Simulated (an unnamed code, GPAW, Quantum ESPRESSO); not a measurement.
# Angle-resolved view of monolayer CdCl2, part 6 of 7

Aim: the bands that angle-resolved photoemission would see on monolayer CdCl2, and the vacuum level. Spin–orbit coupling is left out of the bands unless a step names it.

unnamed code, Quantum ESPRESSO 7.5 and GPAW 26.7.0; DFT, LDA, plane-wave PAW, default files, scalar-relativistic (the session's first sound run).

So far. Step 4 (Layer-resolved bands, DOS and potential): The largest force component on a free atom is 0.068 eV/Å. The relaxation held a dispersion term that this run leaves out, so the two needn't agree; the term doesn't enter the levels.

**8. Quantum ESPRESSO: bands**

Level of this step: DFT, LDA, plane waves, ultrasoft GBRV pseudopotentials, scalar-relativistic (Quantum ESPRESSO).

The bands are solved at chosen points on the fixed potential, and their plane-wave coefficients give each state's share by layer.

File bands.in:

```
&control
  calculation = 'bands'
  prefix = 'pes'
  outdir = './tmp'
  pseudo_dir = './pp'
  verbosity = 'high'
/
&system
  ibrav = 0
  nat = 3
  ntyp = 2
  ecutwfc = 40.0
  ecutrho = 200.0
  occupations = 'smearing'
  nbnd = 21
  smearing = 'fd'
  degauss = 0.00147
/
&electrons
  conv_thr = 1.8e-08
  mixing_beta = 0.3
  electron_maxstep = 120
  mixing_mode = 'local-TF'
  diago_full_acc = .true.
/
ATOMIC_SPECIES
Cl 35.4500 cl_lda_v1.4.uspp.F.UPF
Cd 112.4140 cd_lda_v1.uspp.F.UPF
CELL_PARAMETERS angstrom
 3.749415264 -0.000000000 -0.000000000
 -0.000000000 3.749415264 0.000000000
 -0.000000000 0.000000000 17.874857451
ATOMIC_POSITIONS crystal
Cl 0.500000000 0.000000000 0.585962295
Cd 0.500000000 0.500000000 0.500000000
Cl -0.000000000 0.500000000 0.414037705
K_POINTS crystal
48
 0.50000000 0.50000000 0.00000000 1
 0.47500000 0.47500000 0.00000000 1
 0.45000000 0.45000000 0.00000000 1
 0.42500000 0.42500000 0.00000000 1
 0.40000000 0.40000000 0.00000000 1
 0.37500000 0.37500000 0.00000000 1
 ! [... 40 more points ...]
 0.50000000 0.42857143 0.00000000 1
 0.50000000 0.46428571 0.00000000 1
```

Started as:

```
$ OMP_NUM_THREADS=1 mpirun -n 4 pw.x -nk 4 -in bands.in > bands.out
```

The program printed:

```text
[banner, memory and clock lines left out]
Program PWSCF v.7.5 starts

          URL

     Atomic positions and unit cell read from directory:
     ./tmp/pes.save/

     Message from routine setup:
     using ibrav=0 with symmetry is DISCOURAGED, use correct ibrav instead

     G-vector sticks info

     bravais-lattice index     =            0
     lattice parameter (alat)  =       7.0854  a.u.
     unit-cell volume          =    1695.7674 (a.u.)^3
     number of atoms/cell      =            3
     number of atomic types    =            2
     number of electrons       =        26.00
     number of Kohn-Sham states=           21
     kinetic-energy cutoff     =      40.0000  Ry
     charge density cutoff     =     200.0000  Ry
     Exchange-correlation= SLA  PZ   NOGX NOGC
                           (   1   1   0   0   0   0   0)

     celldm(1)=   7.085368  celldm(2)=   0.000000  celldm(3)=   0.000000
     celldm(4)=   0.000000  celldm(5)=   0.000000  celldm(6)=   0.000000

     crystal axes: (cart. coord. in units of alat)
               a(1) = (   1.000000  -0.000000  -0.000000 )
               a(2) = (  -0.000000   1.000000   0.000000 )
               a(3) = (  -0.000000   0.000000   4.767372 )

     reciprocal axes: (cart. coord. in units 2 pi/alat)
               b(1) = (  1.000000  0.000000  0.000000 )
               b(2) = (  0.000000  1.000000  0.000000 )
               b(3) = (  0.000000  0.000000  0.209759 )

     PseudoPot. # 1 for Cl read from file:
     ./pp/cl_lda_v1.4.uspp.F.UPF
     Pseudo is Ultrasoft + core correction, Zval =  7.0
     Generated by new atomic code, or converted to UPF format
     Using radial grid of  909 points,  6 beta functions with:
                l(1) =   0
                l(2) =   0
                l(3) =   1
                l(4) =   1
                l(5) =   2
                l(6) =   2
     Q(r) pseudized with  8 coefficients,  rinner =    1.300   1.300   1.300
                                                       1.300   1.300

     PseudoPot. # 2 for Cd read from file:
     ./pp/cd_lda_v1.uspp.F.UPF
     Pseudo is Ultrasoft + core correction, Zval = 12.0
     Generated by new atomic code, or converted to UPF format
     Using radial grid of  889 points,  6 beta functions with:
                l(1) =   0
                l(2) =   0
                l(3) =   1
                l(4) =   1
                l(5) =   2
                l(6) =   2
     Q(r) pseudized with  6 coefficients,  rinner =    1.000   1.000   1.000
                                                       1.000   1.000

     atomic species   valence    mass     pseudopotential
     Cl                7.00    35.45000     Cl( 1.00)
     Cd               12.00   112.41400     Cd( 1.00)

      8 Sym. Ops. (no inversion) found

                                    s                        frac. trans.

      isym =  1     identity

 cryst.   s( 1) = (     1          0          0      )
                  (     0          1          0      )
                  (     0          0          1      )

 cart.    s( 1) = (  1.0000000  0.0000000  0.0000000 )
                  (  0.0000000  1.0000000  0.0000000 )
                  (  0.0000000  0.0000000  1.0000000 )

      isym =  2     180 deg rotation - cart. axis [0,0,1]

 cryst.   s( 2) = (    -1          0          0      )
                  (     0         -1          0      )
                  (     0          0          1      )

 cart.    s( 2) = ( -1.0000000  0.0000000  0.0000000 )
                  (  0.0000000 -1.0000000  0.0000000 )
                  (  0.0000000  0.0000000  1.0000000 )

      isym =  3     180 deg rotation - cart. axis [1,1,0]

 cryst.   s( 3) = (     0          1          0      )
                  (     1          0          0      )
                  (     0          0         -1      )

 cart.    s( 3) = (  0.0000000  1.0000000  0.0000000 )
                  (  1.0000000  0.0000000  0.0000000 )
                  (  0.0000000  0.0000000 -1.0000000 )

      isym =  4     180 deg rotation - cart. axis [1,-1,0]

 cryst.   s( 4) = (     0         -1          0      )
                  (    -1          0          0      )
                  (     0          0         -1      )

 cart.    s( 4) = (  0.0000000 -1.0000000  0.0000000 )
                  ( -1.0000000  0.0000000  0.0000000 )
                  (  0.0000000  0.0000000 -1.0000000 )

      isym =  5     inv. 180 deg rotation - cart. axis [0,1,0]

 cryst.   s( 5) = (     1          0          0      )
[...]
cart.    s( 5) = (  1.0000000  0.0000000  0.0000000 )
[...]
isym =  6     inv. 180 deg rotation - cart. axis [1,0,0]

 cryst.   s( 6) = (    -1          0          0      )
[...]
cart.    s( 6) = ( -1.0000000  0.0000000  0.0000000 )
[...]
isym =  7     inv.  90 deg rotation - cart. axis [0,0,-1]

 cryst.   s( 7) = (     0          1          0      )
                  (    -1          0          0      )
                  (     0          0         -1      )

 cart.    s( 7) = (  0.0000000 -1.0000000  0.0000000 )
                  (  1.0000000  0.0000000  0.0000000 )
                  (  0.0000000  0.0000000 -1.0000000 )

      isym =  8     inv.  90 deg rotation - cart. axis [0,0,1]

 cryst.   s( 8) = (     0         -1          0      )
                  (     1          0          0      )
                  (     0          0         -1      )

 cart.    s( 8) = (  0.0000000  1.0000000  0.0000000 )
                  ( -1.0000000  0.0000000  0.0000000 )
                  (  0.0000000  0.0000000 -1.0000000 )

   Cartesian axes

     site n.     atom                  positions (alat units)
         1        Cl     tau(   1) = (   0.5000000   0.0000000   2.7935003  )
         2        Cd     tau(   2) = (   0.5000000   0.5000000   2.3836860  )
         3        Cl     tau(   3) = (  -0.0000000   0.5000000   1.9738718  )

   Crystallographic axes

     site n.     atom                  positions (cryst. coord.)
         1        Cl     tau(   1) = (  0.5000000  0.0000000  0.5859623  )
         2        Cd     tau(   2) = (  0.5000000  0.5000000  0.5000000  )
         3        Cl     tau(   3) = (  0.0000000  0.5000000  0.4140377  )

     number of k points=    48  Fermi-Dirac smearing, width (Ry)=  0.0015
                       cart. coord. in units 2pi/alat
        k(    1) = (   0.5000000   0.5000000   0.0000000), wk =   0.0416667
        k(    2) = (   0.4750000   0.4750000   0.0000000), wk =   0.0416667
        k(    3) = (   0.4500000   0.4500000   0.0000000), wk =   0.0416667
        k(    4) = (   0.4250000   0.4250000   0.0000000), wk =   0.0416667
[...]
k(   10) = (   0.2750000   0.2750000   0.0000000), wk =   0.0416667
        k(   11) = (   0.2500000   0.2500000   0.0000000), wk =   0.0416667
        k(   12) = (   0.2250000   0.2250000   0.0000000), wk =   0.0416667
        k(   13) = (   0.2000000   0.2000000   0.0000000), wk =   0.0416667
        k(   14) = (   0.1750000   0.1750000   0.0000000), wk =   0.0416667
        k(   15) = (   0.1500000   0.1500000   0.0000000), wk =   0.0416667
        k(   16) = (   0.1250000   0.1250000   0.0000000), wk =   0.0416667
[...]
cryst. coord.
[...]
k(   41) = (   0.5000000   0.2142857   0.0000000), wk =   0.0416667
        k(   42) = (   0.5000000   0.2500000   0.0000000), wk =   0.0416667
        k(   43) = (   0.5000000   0.2857143   0.0000000), wk =   0.0416667
        k(   44) = (   0.5000000   0.3214286   0.0000000), wk =   0.0416667
        k(   45) = (   0.5000000   0.3571429   0.0000000), wk =   0.0416667
        k(   46) = (   0.5000000   0.3928571   0.0000000), wk =   0.0416667
        k(   47) = (   0.5000000   0.4285714   0.0000000), wk =   0.0416667
        k(   48) = (   0.5000000   0.4642857   0.0000000), wk =   0.0416667

     Dense  grid:    81009 G-vectors     FFT dimensions: (  32,  32, 160)

     Smooth grid:    57961 G-vectors     FFT dimensions: (  30,  30, 144)

     The potential is recalculated from file :
     ./tmp/pes.save/charge-density

     negative rho (up, down):  4.945E-02 0.000E+00
     Starting wfcs are   17 randomized atomic wfcs +    4 random wfcs

     Band Structure Calculation
     Davidson diagonalization with overlap

     Computing kpt #:     1  of    12 on this pool

     Computing kpt #:     2  of    12 on this pool

     Computing kpt #:     3  of    12 on this pool

     Computing kpt #:     4  of    12 on this pool

     Computing kpt #:     5  of    12 on this pool

     Computing kpt #:     6  of    12 on this pool

     Computing kpt #:     7  of    12 on this pool

     Computing kpt #:     8  of    12 on this pool

     Computing kpt #:     9  of    12 on this pool

     Computing kpt #:    10  of    12 on this pool

     Computing kpt #:    11  of    12 on this pool

     Computing kpt #:    12  of    12 on this pool

     ethr =  6.92E-11,  avg # of iterations = 77.3

     End of band structure calculation

          k = 0.5000 0.5000 0.0000 (  7292 PWs)   bands (ev):

   -17.8900 -17.8900 -11.2286 -11.0972 -11.0437 -10.8417 -10.8417  -8.2112
    -6.9818  -6.1328  -6.1328  -5.9449  -5.8962   1.2520   1.6472   1.6472
     4.4805   6.3143   6.3143   6.3488   6.8513

          k = 0.4750 0.4750 0.0000 (  7278 PWs)   bands (ev):

   -17.8925 -17.8910 -11.2262 -11.1028 -11.0506 -10.8408 -10.8396  -8.2073
    -6.9799  -6.1489  -6.1366  -5.9236  -5.8787   1.2440   1.6638   1.6661
     4.4721   6.0388   6.3515   6.5319   6.9680

          k = 0.4500 0.4500 0.0000 (  7268 PWs)   bands (ev):

   -17.9000 -17.8940 -11.2190 -11.1188 -11.0695 -10.8388 -10.8348  -8.1957
    -6.9737  -6.1829  -6.1419  -5.8742  -5.8328   1.2214   1.7128   1.7204
     4.4511   5.7317   6.4545   6.6222   6.7795

          k = 0.4250 0.4250 0.0000 (  7276 PWs)   bands (ev):

   -17.9125 -17.8989 -11.2078 -11.1422 -11.0971 -10.8378 -10.8307  -8.1767
    -6.9624  -6.2180  -6.1392  -5.8134  -5.7695   1.1858   1.7922   1.8055
     4.4276   5.4341   6.4200   6.6312   6.6879

          k = 0.4000 0.4000 0.0000 (  7260 PWs)   bands (ev):

   -17.9295 -17.9057 -11.1966 -11.1664 -11.1299 -10.8396 -10.8303  -8.1505
    -6.9444  -6.2471  -6.1228  -5.7483  -5.6968   1.1367   1.8985   1.9173
     4.4114   5.1523   6.0678   6.7552   6.8053

          k = 0.3750 0.3750 0.0000 (  7256 PWs)   bands (ev):

   -17.9507 -17.9140 -11.2115 -11.1654 -11.1637 -10.8456 -10.8357  -8.1176
    -6.9178  -6.2668  -6.0907  -5.6821  -5.6200   1.0717   2.0268   2.0516
     4.4073   4.8861   5.7238   6.5577   6.7885

          k = 0.3500 0.3500 0.0000 (  7248 PWs)   bands (ev):

   -17.9756 -17.9238 -11.2425 -11.2019 -11.1426 -10.8565 -10.8478  -8.0791
    -6.8806  -6.2757  -6.0434  -5.6159  -5.5424   0.9876   2.1711   2.2039
     4.4109   4.6319   5.4115   6.2629   6.5489

          k = 0.3250 0.3250 0.0000 (  7240 PWs)   bands (ev):

   -18.0038 -17.9349 -11.2745 -11.2379 -11.1177 -10.8723 -10.8669  -8.0358
    -6.8311  -6.2728  -5.9827  -5.5501  -5.4664   0.8815   2.3238   2.3690
     4.3825   4.4010   5.1508   6.0115   6.1261

          k = 0.3000 0.3000 0.0000 (  7246 PWs)   bands (ev):

[...]
4.1289   4.3371   4.9645   5.7199   5.8277

          k = 0.2750 0.2750 0.0000 (  7242 PWs)   bands (ev):

[...]
3.8620   4.1996   4.8422   5.3526   5.7367

          k = 0.2500 0.2500 0.0000 (  7250 PWs)   bands (ev):

[...]
3.5796   4.0240   4.7318   5.0400   5.7387

          k = 0.2250 0.2250 0.0000 (  7234 PWs)   bands (ev):

[...]
3.3020   3.8514   4.6127   4.7929   5.7907

          k = 0.2000 0.2000 0.0000 (  7230 PWs)   bands (ev):

[...]
3.1316   3.7129   4.4947   4.6169   5.6982

          k = 0.1750 0.1750 0.0000 (  7230 PWs)   bands (ev):

[...]
3.1689   3.6461   4.3897   4.5137   5.5839

          k = 0.1500 0.1500 0.0000 (  7220 PWs)   bands (ev):

[...]
3.1228   3.6614   4.3072   4.4807   5.4730

          k = 0.1250 0.1250 0.0000 (  7226 PWs)   bands (ev):

[...]
3.1048   3.7068   4.2562   4.5083   5.3708

[...]
k = 0.5000 0.2143 0.0000 (  7254 PWs)   bands (ev):

[...]
4.2104   4.9500   5.3228   5.6967   5.9832

          k = 0.5000 0.2500 0.0000 (  7254 PWs)   bands (ev):

[...]
4.2027   5.1736   5.5121   5.7943   6.0884

          k = 0.5000 0.2857 0.0000 (  7254 PWs)   bands (ev):

[...]
4.2284   5.3093   5.8022   5.8486   6.2375

          k = 0.5000 0.3214 0.0000 (  7260 PWs)   bands (ev):

[...]
4.2788   5.4231   5.8831   6.1050   6.4354

          k = 0.5000 0.3571 0.0000 (  7272 PWs)   bands (ev):

   -17.9197 -17.9143 -11.1906 -11.1854 -11.1172 -10.8514 -10.8089  -8.1992
    -6.8647  -6.4222  -5.9548  -5.7566  -5.7215   1.1291   1.8498   1.9847
     4.3402   5.5480   5.9281   6.3842   6.6658

          k = 0.5000 0.3929 0.0000 (  7256 PWs)   bands (ev):

   -17.9072 -17.9041 -11.2067 -11.1497 -11.0910 -10.8473 -10.8181  -8.1939
    -6.9327  -6.3277  -6.0212  -5.8252  -5.7795   1.1822   1.7674   1.8397
     4.3987   5.6963   6.0027   6.6360   6.9194

          k = 0.5000 0.4286 0.0000 (  7248 PWs)   bands (ev):

   -17.8978 -17.8964 -11.2187 -11.1210 -11.0680 -10.8442 -10.8287  -8.1993
    -6.9670  -6.2393  -6.0786  -5.8830  -5.8331   1.2202   1.7026   1.7342
     4.4439   5.8745   6.1126   6.8421   6.9367

          k = 0.5000 0.4643 0.0000 (  7270 PWs)   bands (ev):

   -17.8919 -17.8916 -11.2261 -11.1031 -11.0505 -10.8424 -10.8379  -8.2075
    -6.9794  -6.1661  -6.1184  -5.9250  -5.8781   1.2438   1.6614   1.6693
     4.4714   6.0856   6.2415   6.6097   6.9548

     XML data file, pseudopotentials, collected wavefunctions

```

A(k,E), total over k along the path and E. Zero: valence-band maximum.

Ten even steps from '0' (0.02 eV⁻¹) to '9' (4.64 eV⁻¹), each cell a mean:
```
653100000121112100000000001356
122221000001210000000000122221
000001210000000000011222100000
000000012000000012211100000000
000000001220001210000000000000
000000000012221000000000000000
000000000000000000000000000000
000000000000000000000000000000
000000000000000000000000000000
000000000000000000000000000000
000000000000000000000000000000
000000000123332211111100000000
000012345654445544444443210000
234566654456765667766666676432
997655445542223311122223434699
222333321000000122211111355422
222211000000000001122222111222
000111222222222221000000000000
222221100000000001222122222222
000000000000000000001111000000
000000000000000000000000000000
000000000000000000000000000000
```
Columns: k along the path (Å⁻¹) from 0 to 2.86; rows upwards: E (eV) from -5.37 to 6.43.

Peaks of A(k,E) at the labelled points: for each region the eleven nearest the zero at most, each over 6 % of that point's highest, and the highest may be left out; weight and spread sum the levels within three half widths or 0.3 eV, so near peaks share levels. Peaks of the spectral function, the first 40 of 52 rows:

```
point  weight on  E (eV)  A (1/eV)  weight near the peak  rms spread of levels (eV)
    M      total   -3.49     2.194                     1                          0
    M      total   -2.25     2.364                     1                          0
    M      total   -1.37     5.891                     4                      0.108
    M      total   -1.25     5.777                     4                      0.108
    M      total    5.99     2.677                     3                      0.186
    M      total    6.37     4.516                     3                      0.186
    M        top   -3.49     0.573                 0.258                          0
    M        top   -2.25     0.886                 0.383                          0
    M        top   -1.21     2.038                 1.315                      0.106
    M        top    5.99     0.625                 0.719                      0.184
    M        top    6.37       1.1                 0.719                      0.184
    M     middle   -3.49     0.593                 0.276                          0
    M     middle   -2.25     0.146                  0.05                          0
    M     middle   -1.41     0.976                 0.519                      0.079
    M     middle    5.99     0.903                 0.882                      0.194
    M     middle    6.37     1.208                 0.882                      0.194
    Γ      total   -2.91     2.168                     1                          0
    Γ      total   -1.01     4.678                     3                      0.166
    Γ      total   -0.67     3.017                     3                      0.166
    Γ      total   -0.01     4.448                     2                          0
    Γ      total    3.55     2.147                     1                          0
    Γ      total    5.85     2.166                     1                          0
    Γ        top   -2.91     0.559                 0.256                          0
    Γ        top   -1.01     1.619                 0.991                      0.161
    Γ        top   -0.67      0.94                 0.991                      0.161
    Γ        top   -0.01     1.725                 0.783                          0
    Γ        top    3.55     0.465                 0.215                          0
    Γ        top    5.85     0.681                 0.315                          0
    Γ     middle   -2.91     0.572                 0.268                          0
    Γ     middle   -1.01     0.447                 0.325                      0.175
    Γ     middle   -0.67     0.372                 0.325                      0.175
    Γ     middle   -0.01     0.246                 0.104                          0
    Γ     middle    3.55     0.566                 0.266                          0
    Γ     middle    5.85     0.244                 0.113                          0
    X      total   -3.79     2.164                     1                          0
    X      total   -2.33     2.217                     1                          0
    X      total   -0.87     3.421                     3                      0.211
    X      total   -0.55      2.94                     2                      0.156
    X      total   -0.11     2.504                     2                      0.216
    X      total    4.91     2.143                     1                          0
```

Levels are drawn here with a half width of 0.15 eV, so heights of A(k,E) don't compare between steps with other widths.

[end of part 6 of 7]

[Logs are printed without paths, hosts, clocks, repeated set-up lines and the standing remarks that a program may print on its own settings, such as how far it seeks lower states.]

[Hosts, paths, dates, database ids (printed as entryN), source tags and the programs' standing remarks are cut or masked in the printed files.]

[Maps of the electrostatic potential energy from the unnamed code leave out the sawtooth potential of an applied field or a dipole correction, so their vacuum need not be flat; work functions include it.]
